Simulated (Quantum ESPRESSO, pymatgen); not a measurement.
# Which functional reproduces the cell of LaB6?, part 2 of 2

The experiment: a structure determination of LaB6 (Kristallografiya 31 803 1986; from the Crystallography Open Database) gives coordinates of symmetry Pm-3m and, in the standard setting, a = 4.1570 Å; the temperature isn't stated. No second independent entry passed a screen for date, conditions and known doubts. An edge of 4.157 Å at 300 K is reported in arxiv:2008.00057. The calculations give a static lattice, without the thermal and zero-point expansion that the measured cell holds, so a cell somewhat smaller than measured can be the better one. How near does each level of theory come, and at what cost?

Plane-wave DFT relaxations.

So far, conv a (Å): step 2 (PBE, the base run (Quantum ESPRESSO, GBRV 1.5 ultrasoft)) 4.15; step 3 (PBEsol) 4.13; step 4 (vdW-DF-cx) 4.13.

### 6. rVV10

Level of this step: DFT, rVV10, plane waves, GBRV 1.5 ultrasoft potentials, scalar-relativistic, no spin, cell and ions relaxed at zero pressure, no thermal or zero-point expansion (Quantum ESPRESSO).

rVV10 joins a stiff exchange to a nonlocal correlation term; it runs on the PBE potentials.

Input file pw.in:

```
&control
  calculation = 'vc-relax'
  pseudo_dir = './'
  outdir = './tmp'
  disk_io = 'none'
  tstress = .true.
  tprnfor = .true.
  forc_conv_thr = 3.89e-04
  etot_conv_thr = 1.0e-4
  nstep = 60
/
&system
  ibrav = 0
  nat = 7
  ntyp = 2
  ecutwfc = 40
  ecutrho = 240
  occupations = 'smearing'
  smearing = 'fd'
  degauss = 0.00367
  input_dft = 'rvv10'
/
&electrons
  conv_thr = 3.5e-08
  mixing_beta = 0.4
  electron_maxstep = 120
/
&ions
/
&cell
  press_conv_thr = 0.15
/
ATOMIC_SPECIES
  La 138.905 la_pbe_v1.uspp.F.UPF
  B 10.810 b_pbe_v1.4.uspp.F.UPF
CELL_PARAMETERS angstrom
  4.15706000 0.00000000 0.00000000
  0.00000000 4.15706000 0.00000000
  0.00000000 0.00000000 4.15706000
ATOMIC_POSITIONS crystal
  La 0.00000000 0.00000000 0.00000000
  B 0.19853000 0.50000000 0.50000000
  B 0.50000000 0.19853000 0.50000000
  B 0.80147000 0.50000000 0.50000000
  B 0.50000000 0.80147000 0.50000000
  B 0.50000000 0.50000000 0.19853000
  B 0.50000000 0.50000000 0.80147000
K_POINTS automatic
  8 8 8 0 0 0
```

On the command line:

```console
$ OMP_NUM_THREADS=1 mpirun -n 4 pw.x -nk 4 -in pw.in > pw.x.log
```

The log of the run:

```text
[banner, memory and clock lines left out]
Program PWSCF v.7.5 starts

          URL

     IMPORTANT: XC functional enforced from input :
     Exchange-correlation= RVV10
                           (   1   4  13   4  26   0   0)
     Any further DFT definition will be discarded
     Please, verify this is what you really want

     Message from routine setup:
     using ibrav=0 with symmetry is DISCOURAGED, use correct ibrav instead

     G-vector sticks info
[...]
Computing stress (Cartesian axis) and pressure

     negative rho (up, down):  4.169E-02 0.000E+00
          total   stress  (Ry/bohr**3)                   (kbar)     P=        0.05
[...]
0.00000000   0.00000033   0.00000000            0.00        0.05        0.00
   0.00000000   0.00000000   0.00000033            0.00        0.00        0.05

     Message from routine punch:
     Nothing written, as per user request (disk_io='none')

     [... timings left out ...]
[key lines of the parts left out:]
!    total energy              =    -141.55009906 Ry
the Fermi energy is    12.1762 ev
convergence has been achieved in  15 iterations
```

It took 58 s on 4 MPI ranks of Arm Neoverse V1, shared host; peak memory 0.59 GiB; 3.8 min of CPU time.

Conventional cell: a = 4.1696 Å (+0.30 %); volume 10.356 Å³ an atom.

rVV10: volume error +0.9 %, against -0.3 % for PBE; the edges move by 0.40 % at most.

### 7. rev-vdW-DF2

rev-vdW-DF2 pairs the second vdW-DF kernel with a softer exchange; it runs on the PBE potentials.

Edit pw.in of step 6 so:

```diff
@@ -20,3 +20,3 @@
   degauss = 0.00367
-  input_dft = 'rvv10'
+  input_dft = 'vdw-df2-b86r'
 /
```

The log of the run:

```text
[banner, memory and clock lines left out]
Program PWSCF v.7.5 starts

          URL

     IMPORTANT: XC functional enforced from input :
     Exchange-correlation= VDW-DF2-B86R
                           (   1   4  26   0   2   0   0)
     Any further DFT definition will be discarded
     Please, verify this is what you really want

     Message from routine setup:
     using ibrav=0 with symmetry is DISCOURAGED, use correct ibrav instead

[...]
0.00000000   0.00000000  -0.00000026            0.00        0.00       -0.04

     Message from routine punch:
     Nothing written, as per user request (disk_io='none')

     [... timings left out ...]
Note: The following floating-point exceptions are signalling: IEEE_UNDERFLOW_FLAG
Note: The following floating-point exceptions are signalling: IEEE_UNDERFLOW_FLAG
Note: The following floating-point exceptions are signalling: IEEE_UNDERFLOW_FLAG
Note: The following floating-point exceptions are signalling: IEEE_UNDERFLOW_FLAG
[key lines of the parts left out:]
!    total energy              =    -141.20485128 Ry
the Fermi energy is    12.2702 ev
convergence has been achieved in  12 iterations
```

Wall time 68 s (4 MPI ranks); peak memory 0.6 GiB.

Conventional cell: a = 4.1430 Å (-0.34 %); volume 10.159 Å³ an atom.

rev-vdW-DF2: volume error -1.0 %, against -0.3 % for PBE; the edges move by 0.24 % at most.

### 8. PBE (QE, PseudoDojo)

Quantum ESPRESSO runs PBE again with another set of potentials, PseudoDojo 0.4.1 norm-conserving, and a cutoff of 1143 eV that wasn't tested.

Edit pw.in of step 7 so:

```diff
@@ -15,4 +15,4 @@
   ntyp = 2
-  ecutwfc = 40
-  ecutrho = 240
+  ecutwfc = 84
+  ecutrho = 336
   occupations = 'smearing'
@@ -20,3 +20,2 @@
   degauss = 0.00367
-  input_dft = 'vdw-df2-b86r'
 /
@@ -33,4 +32,4 @@
 ATOMIC_SPECIES
-  La 138.905 la_pbe_v1.uspp.F.UPF
-  B 10.810 b_pbe_v1.4.uspp.F.UPF
+  La 138.905 La.upf
+  B 10.810 B.upf
 CELL_PARAMETERS angstrom
```

The log of the run:

```text
[banner, memory and clock lines left out]
Program PWSCF v.7.5 starts

          URL

     Message from routine setup:
     using ibrav=0 with symmetry is DISCOURAGED, use correct ibrav instead

     G-vector sticks info

     bravais-lattice index     =            0
     lattice parameter (alat)  =       7.8557  a.u.
     unit-cell volume          =     484.7920 (a.u.)^3
     number of atoms/cell      =            7
[...]
SCF correction compared to forces is large: reduce conv_thr to get better values

     Computing stress (Cartesian axis) and pressure

          total   stress  (Ry/bohr**3)                   (kbar)     P=       -0.23
[...]
0.00000000  -0.00000160   0.00000000            0.00       -0.23        0.00
   0.00000000   0.00000000  -0.00000160            0.00        0.00       -0.23

     Message from routine punch:
     Nothing written, as per user request (disk_io='none')

     [... timings left out ...]
[key lines of the parts left out:]
!    total energy              =    -105.79145147 Ry
the Fermi energy is    12.1842 ev
convergence has been achieved in  15 iterations
```

It took 2.1 min on 4 MPI ranks; peak memory 0.4 GiB; 8.2 min of CPU time.

Conventional cell: a = 4.1512 Å (-0.14 %); volume 10.219 Å³ an atom.

PBE (QE, PseudoDojo): volume error -0.4 %, against -0.3 % for PBE; the edges move by 0.04 % at most.

### 9. PBE-D3(BJ)

Semilocal functionals miss long-range dispersion, so an attractive term is added, which should shrink the cell.

Edit pw.in of step 8 so:

```diff
@@ -15,4 +15,4 @@
   ntyp = 2
-  ecutwfc = 84
-  ecutrho = 336
+  ecutwfc = 40
+  ecutrho = 240
   occupations = 'smearing'
@@ -20,2 +20,5 @@
   degauss = 0.00367
+  vdw_corr = 'dft-d3'
+  dftd3_version = 4
+  dftd3_threebody = .false.
 /
@@ -32,4 +35,4 @@
 ATOMIC_SPECIES
-  La 138.905 La.upf
-  B 10.810 B.upf
+  La 138.905 la_pbe_v1.uspp.F.UPF
+  B 10.810 b_pbe_v1.4.uspp.F.UPF
 CELL_PARAMETERS angstrom
```

The log of the run:

```text
[banner, memory and clock lines left out]
Program PWSCF v.7.5 starts

          URL

     Message from routine setup:
     using ibrav=0 with symmetry is DISCOURAGED, use correct ibrav instead

     G-vector sticks info

     bravais-lattice index     =            0
     lattice parameter (alat)  =       7.8557  a.u.
     unit-cell volume          =     484.7920 (a.u.)^3
     number of atoms/cell      =            7
[...]
0.00000000   0.00000000  -0.00000030            0.00        0.00       -0.04

     Message from routine punch:
     Nothing written, as per user request (disk_io='none')

     [... timings left out ...]
Note: The following floating-point exceptions are signalling: IEEE_UNDERFLOW_FLAG
Note: The following floating-point exceptions are signalling: IEEE_UNDERFLOW_FLAG
Note: The following floating-point exceptions are signalling: IEEE_UNDERFLOW_FLAG
Note: The following floating-point exceptions are signalling: IEEE_UNDERFLOW_FLAG
[key lines of the parts left out:]
!    total energy              =    -141.35127985 Ry
the Fermi energy is    12.5071 ev
convergence has been achieved in  13 iterations
```

It took 43 s on 4 MPI ranks; peak memory 0.6 GiB; 2.9 min of CPU time.

Conventional cell: a = 4.1211 Å (-0.86 %); volume 9.999 Å³ an atom.

PBE-D3(BJ): volume error -2.6 %, against -0.3 % for PBE; the edges move by 0.77 % at most.

### 10. Side by side

```csv
run,Δa (%),ΔV (%),largest atom shift from the start (Å),wall time
PBE,-0.10,-0.3,0.005,39 s
PBEsol,-0.62,-1.9,0.005,45 s
vdW-DF-cx,-0.59,-1.7,0.003,59 s
rVV10,+0.30,+0.9,0.006,58 s
rev-vdW-DF2,-0.34,-1.0,0.004,68 s
"PBE (QE, PseudoDojo)",-0.14,-0.4,0.005,2.1 min
PBE-D3(BJ),-0.86,-2.6,0.004,43 s
```

Shifts are changes of fractional coordinates times the final cell. Quantum ESPRESSO times are on 4 MPI ranks of Arm Neoverse V1, shared host.

### 11. Outcome

| Property | Result |
| --- | --- |
| measured volume | 10.262 Å³ an atom |
| range over the levels shown, base settings | -2.6 to +0.9 % |
| a, PBE | 4.1529 Å (measured 4.1570 Å) |

In words: Among the levels shown here at base settings, second runs of a level in another program or with other potentials apart, nearest the measured volume is PBE (-0.3 %) and furthest PBE-D3(BJ) (-2.6 %). Thermal and zero-point motion add to the measured volume, from a few tenths of a percent in stiff or open networks to a few percent in soft salts, soft metals and crystals of the lightest elements, and a static lattice lacks it, so the fair target lies somewhat below the measured value, by an amount that wasn't calculated. The order among levels that lie close together is therefore not settled, and convergence was looked at for the base level at most. Dispersion changes the volume by -2.3 points in PBE-D3(BJ). PBE (QE, PseudoDojo) lands -0.1 points from the PBE run with GBRV potentials; its own cutoff and mesh weren't tested. Among the Quantum ESPRESSO levels shown, wall times run from 39 s (PBE) to 68 s (rev-vdW-DF2); they depend on the number of relaxation steps and on a shared host as well as on the functional. The series held 8 more runs that this account leaves out, of which 2 used unsound settings on purpose. A further level at base settings is among them, so «nearest», «furthest» and the ranges hold for the levels shown alone.

[Logs are printed without paths, hosts, clocks, repeated set-up lines and the standing remarks that a program may print on its own settings, such as how far it seeks lower states.]

[Hosts, paths, dates, database ids (printed as entryN), source tags and the programs' standing remarks are cut or masked in the printed files.]

[Quantum ESPRESSO's closing line is left out.]
